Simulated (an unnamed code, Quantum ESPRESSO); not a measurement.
# Te2Au (P-3m1): zone-centre phonons

Which modes does Te2Au (P-3m1) have at the zone centre?

Program: Quantum ESPRESSO 7.5. Level of theory: DFT LDA, scalar-relativistic, plane waves, GBRV ultrasoft pseudopotentials. Results are calculated unless marked as measured.

## 1. Starting point

It takes space group C2/m (No. 12, monoclinic). The conventional cell has a = 7.195 Å, b = 4.415 Å, c = 5.070 Å, α = 90.00°, β = 90.04°, γ = 90.00°. Nearest to Te lie 3 Au at 2.67 to 2.98 Å. Nearest to Au lie 6 Te at 2.67 to 2.98 Å. Farther neighbours and most contacts between anions are not listed.

As a file:

```cif
data_structure
_symmetry_space_group_name_H-M 'C2/m'
_symmetry_Int_Tables_number 12
_cell_length_a 7.1947
_cell_length_b 4.4146
_cell_length_c 5.0703
_cell_angle_alpha 90.000
_cell_angle_beta 90.038
_cell_angle_gamma 90.000
_cell_volume 161.04
loop_
_atom_site_label
_atom_site_type_symbol
_atom_site_symmetry_multiplicity
_atom_site_Wyckoff_symbol
_atom_site_fract_x
_atom_site_fract_y
_atom_site_fract_z
_atom_site_occupancy
Te1 Te 4 i 0.68935 0.00000 0.28833 1
Au1 Au 2 a 0.00000 0.00000 0.00000 1
```

## 2. A probe with smearing

A cheap run with smearing and empty bands tells whether the crystal has a gap, which decides between fixed occupations and smearing later on.

probe.in reads:

```
 &control
    calculation='scf',
    prefix='x',
    outdir='./tmp',
    pseudo_dir='./pseudo',
    tprnfor=.true.,
    tstress=.true.,
    verbosity='high',
 /
 &system
    ibrav=0,
    nat=3,
    ntyp=2,
    ecutwfc=40.0,
    ecutrho=240.0,
    occupations='smearing',
    smearing='gaussian',
    degauss=0.01,
 /
 &electrons
    conv_thr=1.0d-07,
    mixing_beta=0.7,
    electron_maxstep=100,
 /
ATOMIC_SPECIES
 Te    127.6000  Te.upf
 Au    196.9666  Au.upf
CELL_PARAMETERS angstrom
     3.597350000   -2.207300000    0.000000000
     3.597350000    2.207300000    0.000000000
    -0.003362750    0.000000000    5.070298880
ATOMIC_POSITIONS crystal
 Te     0.689350000   0.689350000   0.288330000
 Te     0.310650000   0.310650000   0.711670000
 Au     0.000000000   0.000000000   0.000000000
K_POINTS automatic
 6 6 4 0 0 0
```

Run with:

```console
$ OMP_NUM_THREADS=1 mpirun -n 4 pw.x -nk 4 -in probe.in > probe.out
```

Log:

```text
[banners, grids, parts of the stress and lines that vanish by symmetry left out]
Program PWSCF v.7.5
     Message from routine setup:
     using ibrav=0 with symmetry is DISCOURAGED, use correct ibrav instead
[...]
kinetic-energy cutoff     =      40.0000  Ry
     charge density cutoff     =     240.0000  Ry
     scf convergence threshold =      1.0E-07
[...]
Exchange-correlation= SLA  PZ   NOGX NOGC
                           (   1   1   0   0   0   0   0)
[...]
4 Sym. Ops., with inversion, found
[...]
(     0          1          0      )
                  (     0          0          1      )
[...]
( -0.0000000  1.0000000  0.0000000 )
                  (  0.0000000  0.0000000  1.0000000 )
[...]
(    -1          0          0      )
                  (     0          0         -1      )
[...]
(     1          0          0      )
                  (     0          0          1      )
[...]
( -0.0000000 -1.0000000  0.0000000 )
                  (  0.0000000  0.0000000  1.0000000 )
[...]
number of k points=    47  Gaussian smearing, width (Ry)=  0.0100
[...]
End of self-consistent calculation
[...]
the Fermi energy is     8.3344 ev
!    total energy              =    -168.00888376 Ry
[...]
convergence has been achieved in   9 iterations
[...]
atom    1 type  1   force =    -0.00902320    0.00000000    0.00333042
     atom    2 type  1   force =     0.00902320    0.00000000   -0.00333042
     atom    3 type  2   force =     0.00000000    0.00000000    0.00000000
[...]
Total force =     0.013602     Total SCF correction =     0.000139
[...]
total   stress  (Ry/bohr**3)                   (kbar)     P=      -37.51
[...]
XML data file, charge density, pseudopotentials, collected wavefunctions

   JOB DONE.
```

Wall time 9.2 s (4 MPI ranks of Arm Neoverse V2, shared host); 36 s of CPU time.

Numbers from this step:

- volume per atom: 26.84 Å³
- pressure: -3.751 GPa
- gap on the k-mesh: 0 eV

No gap opens on this mesh, so smearing is kept; the start stands at -3.8 GPa.

## 3. Relaxation

The relaxation runs at a cutoff a fifth above that of the response, since stress converges more slowly with the basis than frequencies do. Forces and stress are brought to rest with tight thresholds.

relax.in reads:

```
 &control
    calculation='vc-relax',
    prefix='x',
    outdir='./tmp',
    pseudo_dir='./pseudo',
    tprnfor=.true.,
    tstress=.true.,
    forc_conv_thr=2.0d-05,
    etot_conv_thr=1.0d-07,
    nstep=40,
 /
 &system
    ibrav=0,
    nat=3,
    ntyp=2,
    ecutwfc=48,
    ecutrho=288.0,
    occupations='smearing',
    smearing='mv',
    degauss=0.02,
 /
 &electrons
    conv_thr=1.0d-11,
    mixing_beta=0.7,
    electron_maxstep=100,
 /
 &ions
 /
 &cell
    press_conv_thr=0.2,
 /
ATOMIC_SPECIES
 Te    127.6000  Te.upf
 Au    196.9666  Au.upf
CELL_PARAMETERS angstrom
     3.597350000   -2.207300000    0.000000000
     3.597350000    2.207300000    0.000000000
    -0.003362750    0.000000000    5.070298880
ATOMIC_POSITIONS crystal
 Te     0.689350000   0.689350000   0.288330000
 Te     0.310650000   0.310650000   0.711670000
 Au     0.000000000   0.000000000   0.000000000
K_POINTS automatic
 8 8 6 0 0 0
```

Run with:

```console
$ OMP_NUM_THREADS=1 mpirun -n 4 pw.x -nk 4 -in relax.in > relax.out
```

Log:

```text
[banners, grids, parts of the stress and lines that vanish by symmetry left out]
[banner, memory and clock lines left out]
Program PWSCF v.7.5

[...]
kinetic-energy cutoff     =      48.0000  Ry
     charge density cutoff     =     288.0000  Ry
     scf convergence threshold =      1.0E-11
[...]
energy convergence thresh.=      1.0E-07
     force convergence thresh. =      2.0E-05
     press convergence thresh. =      2.0E-01
     Exchange-correlation= SLA  PZ   NOGX NOGC
                           (   1   1   0   0   0   0   0)
[...]
4 Sym. Ops., with inversion, found
[...]
number of k points=   114  Marzari-Vanderbilt smearing, width (Ry)=  0.0200
[...]
End of self-consistent calculation
[...]
the Fermi energy is     8.3544 ev
!    total energy              =    -168.00971501 Ry
[...]
convergence has been achieved in  12 iterations
[...]
atom    1 type  1   force =    -0.00492726   -0.00000000    0.00207508
     atom    2 type  1   force =     0.00492726    0.00000000   -0.00207508
     atom    3 type  2   force =     0.00000000    0.00000000    0.00000000
     Total force =     0.007561     Total SCF correction =     0.000000
[...]
total   stress  (Ry/bohr**3)                   (kbar)     P=      -37.70
[...]
number of bfgs steps    =   0
[...]
CELL_PARAMETERS (angstrom)
[...]
ATOMIC_POSITIONS (crystal)
Te               0.6889876964        0.6889876964        0.2885465724
Te               0.3110123036        0.3110123036        0.7114534276
Au               0.0000000000        0.0000000000        0.0000000000
[...]
New effective cutoffs (rho, wfc):  293.46   48.97
[...]
End of self-consistent calculation
[...]
the Fermi energy is     8.6542 ev
!    total energy              =    -168.01273266 Ry
[...]
convergence has been achieved in   9 iterations
[...]
atom    1 type  1   force =    -0.00729600   -0.00000000    0.00282450
     atom    2 type  1   force =     0.00729600    0.00000000   -0.00282450
     atom    3 type  2   force =     0.00000000    0.00000000    0.00000000
     Total force =     0.011064     Total SCF correction =     0.000001
[...]
total   stress  (Ry/bohr**3)                   (kbar)     P=      -26.12
[...]
number of bfgs steps    =   1
[...]
CELL_PARAMETERS (angstrom)
[...]
ATOMIC_POSITIONS (crystal)
Te               0.6882590424        0.6882590424        0.2889496841
[...]
New effective cutoffs (rho, wfc):  299.60   50.08
[...]
c_bands:  1 eigenvalues not converged
[...]
End of self-consistent calculation
[...]
the Fermi energy is     8.9549 ev
!    total energy              =    -168.01508178 Ry
[...]
convergence has been achieved in   9 iterations
[...]
atom    1 type  1   force =    -0.00890589    0.00000000    0.00266092
     atom    2 type  1   force =     0.00890589   -0.00000000   -0.00266092
     atom    3 type  2   force =     0.00000000    0.00000000    0.00000000
     Total force =     0.013145     Total SCF correction =     0.000002
[...]
total   stress  (Ry/bohr**3)                   (kbar)     P=      -14.29
[...]
number of bfgs steps    =   2
[...]
CELL_PARAMETERS (angstrom)
[...]
ATOMIC_POSITIONS (crystal)
[...]
number of bfgs steps    =  17
[...]
the Fermi energy is     9.4561 ev
!    total energy              =    -168.01998767 Ry
[...]
convergence has been achieved in   6 iterations
[...]
Total force =     0.000578     Total SCF correction =     0.000001
[...]
total   stress  (Ry/bohr**3)                   (kbar)     P=       -0.22
[...]
number of bfgs steps    =  18
[...]
the Fermi energy is     9.4546 ev
!    total energy              =    -168.01998870 Ry
[...]
convergence has been achieved in   6 iterations
[...]
Total force =     0.000171     Total SCF correction =     0.000000
[...]
total   stress  (Ry/bohr**3)                   (kbar)     P=       -0.19
[...]
number of bfgs steps    =  19
[...]
New effective cutoffs (rho, wfc):  325.14   54.70
[...]
the Fermi energy is     9.4563 ev
!    total energy              =    -168.01998977 Ry
[...]
convergence has been achieved in   6 iterations
[...]
atom    2 type  1   force =    -0.00001245    0.00000000   -0.00000421
     atom    3 type  2   force =     0.00000000    0.00000000    0.00000000
     Total force =     0.000019     Total SCF correction =     0.000000
[...]
total   stress  (Ry/bohr**3)                   (kbar)     P=       -0.06
[...]
number of bfgs steps    =  20
[...]
CELL_PARAMETERS (angstrom)
[...]
ATOMIC_POSITIONS (crystal)
[...]
New effective cutoffs (rho, wfc):  325.12   54.70
[...]
End of self-consistent calculation
[...]
the Fermi energy is     9.4573 ev
!    total energy              =    -168.01998979 Ry
[...]
convergence has been achieved in   6 iterations
[...]
atom    1 type  1   force =     0.00000147    0.00000000    0.00000786
     atom    2 type  1   force =    -0.00000147   -0.00000000   -0.00000786
     atom    3 type  2   force =     0.00000000    0.00000000    0.00000000
     Total force =     0.000011     Total SCF correction =     0.000000
[...]
total   stress  (Ry/bohr**3)                   (kbar)     P=       -0.01
[...]
bfgs converged in  22 scf cycles and  21 bfgs steps
[...]
End of BFGS Geometry Optimization
     Final enthalpy           =    -168.0199897945 Ry
     File ./tmp/x.bfgs deleted, as requested
[...]
CELL_PARAMETERS (angstrom)
[...]
ATOMIC_POSITIONS (crystal)
[...]
Te               0.3333448587        0.3333448587        0.7095847542
Au               0.0000000000        0.0000000000        0.0000000000
[...]
Final scf calculation at the relaxed structure.
[...]
kinetic-energy cutoff     =      48.0000  Ry
     charge density cutoff     =     288.0000  Ry
     scf convergence threshold =      1.0E-13
[...]
press convergence thresh. =      2.0E-01
     Exchange-correlation= SLA  PZ   NOGX NOGC
                           (   1   1   0   0   0   0   0)
[...]
4 Sym. Ops., with inversion, found
[...]
number of k points=   114  Marzari-Vanderbilt smearing, width (Ry)=  0.0200
[...]
c_bands:  2 eigenvalues not converged
     c_bands:  1 eigenvalues not converged
[...]
c_bands:  1 eigenvalues not converged
     c_bands:  1 eigenvalues not converged
[...]
End of self-consistent calculation
[...]
the Fermi energy is     9.4573 ev
!    total energy              =    -168.01995537 Ry
[...]
convergence has been achieved in  14 iterations
[...]
atom    1 type  1   force =     0.00000386    0.00000000    0.00001106
     atom    2 type  1   force =    -0.00000386   -0.00000000   -0.00001106
     atom    3 type  2   force =     0.00000000    0.00000000    0.00000000
     Total force =     0.000017     Total SCF correction =     0.000000
[...]
total   stress  (Ry/bohr**3)                   (kbar)     P=       -0.07
[...]
XML data file, charge density, pseudopotentials, collected wavefunctions
```

Run time: 7.4 min. Hardware: 4 MPI ranks.

The steps of the relaxation (22 of 23):

| step | energy less that of the first step (eV) | largest force (eV/Å) | pressure (GPa) | volume (Å³) |
| --- | --- | --- | --- | --- |
| 1 | 0.0000 | 0.1375 | -3.77 | 80.52 |
| 2 | -0.0411 | 0.2012 | -2.61 | 78.98 |
| 3 | -0.0730 | 0.2390 | -1.43 | 77.48 |
| 4 | -0.0979 | 0.2610 | 0.29 | 75.51 |
| 5 | -0.1040 | 0.2431 | 0.77 | 74.91 |
| 6 | -0.1116 | 0.2040 | 0.79 | 74.64 |
| 7 | -0.1196 | 0.1620 | 0.52 | 74.66 |
| 8 | -0.1283 | 0.1042 | 0.06 | 74.85 |
| 9 | -0.1333 | 0.0590 | -0.30 | 75.09 |
| 10 | -0.1363 | 0.0314 | -0.44 | 75.20 |
| 11 | -0.1384 | 0.0142 | -0.33 | 75.12 |
| 13 | -0.1392 | 0.0260 | 0.01 | 74.84 |
| 14 | -0.1393 | 0.0229 | 0.08 | 74.77 |
| 15 | -0.1394 | 0.0168 | 0.12 | 74.71 |
| 16 | -0.1396 | 0.0178 | 0.09 | 74.71 |
| 17 | -0.1397 | 0.0203 | 0.03 | 74.75 |
| 18 | -0.1397 | 0.0169 | -0.01 | 74.79 |
| 19 | -0.1398 | 0.0105 | -0.02 | 74.81 |
| 20 | -0.1398 | 0.0031 | -0.02 | 74.81 |
| 21 | -0.1398 | 0.0003 | -0.01 | 74.81 |
| 22 | -0.1398 | 0.0002 | 0.00 | 74.80 |
| 23 | -0.1393 | 0.0003 | -0.01 | 74.80 |

```csv
cell as run,before,after,change
a (Å),4.221,4.131,-2.1 %
b (Å),4.221,4.131,-2.1 %
c (Å),5.070,5.061,-0.2 %
α (°),90.03,90.00,-0.0 %
β (°),90.03,90.00,-0.0 %
γ (°),63.07,60.01,-4.9 %
volume (Å³/atom),26.84,24.93,-7.1 %
```

The atoms that moved most (Å, as changes of fractional coordinates times the final cell):

```csv
atom,dx,dy,dz,length
Te1,-0.162,0.000,0.010,0.163
Te2,0.162,0.000,-0.010,0.163
```

Final coordinates:

```xyz
3
Lattice="3.5776 -2.0658 0.0014 3.5776 2.0658 0.0014 -0.0022 0.0000 5.0607" Properties=species:S:1:pos:R:3 pbc="T T T"
Te    4.7694    0.0000    1.4716
Te    2.3836    0.0000    3.5919
Au    0.0000    0.0000    0.0000
```

The last row of the table of steps is pw.x's closing run on a basis chosen anew for the final cell, so its energy can jump.

Numbers from this step:

```yaml
volume_per_atom: 24.93 Å³
pressure: -0.007333 GPa
```

The volume changes by -7.1 % from the cell with which this run began.

## 4. Self-consistent run for the response

The response is built on this ground state, so it is converged far tighter than an energy would need. Smearing stays on, as the first look found no gap above 0.3 eV.

scf.in reads:

```
 &control
    calculation='scf',
    prefix='x',
    outdir='./tmp',
    pseudo_dir='./pseudo',
    tprnfor=.true.,
    tstress=.true.,
 /
 &system
    ibrav=0,
    nat=3,
    ntyp=2,
    ecutwfc=40.0,
    ecutrho=240.0,
    occupations='smearing',
    smearing='mv',
    degauss=0.02,
 /
 &electrons
    conv_thr=1.0d-12,
    mixing_beta=0.7,
    electron_maxstep=100,
 /
ATOMIC_SPECIES
 Te    127.6000  Te.upf
 Au    196.9666  Au.upf
CELL_PARAMETERS angstrom
     3.577834361   -2.065663808    0.001478566
     3.577834361    2.065663808    0.001478566
    -0.002091351    0.000000000    5.060651911
ATOMIC_POSITIONS crystal
 Te     0.666666667   0.666666667   0.290415246
 Te     0.333333333   0.333333333   0.709584754
 Au     0.000000000   0.000000000   0.000000000
K_POINTS automatic
 8 8 6 0 0 0
```

Run with:

```console
$ OMP_NUM_THREADS=1 mpirun -n 4 pw.x -nk 4 -in scf.in > scf.out
```

Log:

```text
[banners, grids, parts of the stress and lines that vanish by symmetry left out]
[banner, memory and clock lines left out]
Program PWSCF v.7.5

[...]
kinetic-energy cutoff     =      40.0000  Ry
     charge density cutoff     =     240.0000  Ry
     scf convergence threshold =      1.0E-12
[...]
Exchange-correlation= SLA  PZ   NOGX NOGC
                           (   1   1   0   0   0   0   0)
[...]
4 Sym. Ops., with inversion, found
[...]
number of k points=   114  Marzari-Vanderbilt smearing, width (Ry)=  0.0200
[...]
c_bands:  1 eigenvalues not converged
[...]
End of self-consistent calculation
[...]
the Fermi energy is     9.4574 ev
!    total energy              =    -168.01975808 Ry
[...]
convergence has been achieved in  13 iterations
[...]
atom    1 type  1   force =     0.00000000   -0.00000000   -0.00000087
     atom    2 type  1   force =    -0.00000000    0.00000000    0.00000087
     atom    3 type  2   force =     0.00000000    0.00000000    0.00000000
     Total force =     0.000001     Total SCF correction =     0.000000
[...]
total   stress  (Ry/bohr**3)                   (kbar)     P=        0.07
[...]
XML data file, charge density, pseudopotentials, collected wavefunctions
```

It took 20 s on 4 MPI ranks.

Read from the output:

```
pressure : 0.006667 GPa
```

The cell stands at 0.0067 GPa, close enough for phonons.

(Continued in part 2 of 3.)

[Host names and launcher messages were left out of these logs when they were recorded.]

[Logs are printed without paths, hosts, clocks, repeated set-up lines and the standing remarks that a program may print on its own settings, such as how far it seeks lower states.]

[Hosts, paths, dates, database ids (printed as entryN), source tags and the programs' standing remarks are cut or masked in the printed files.]
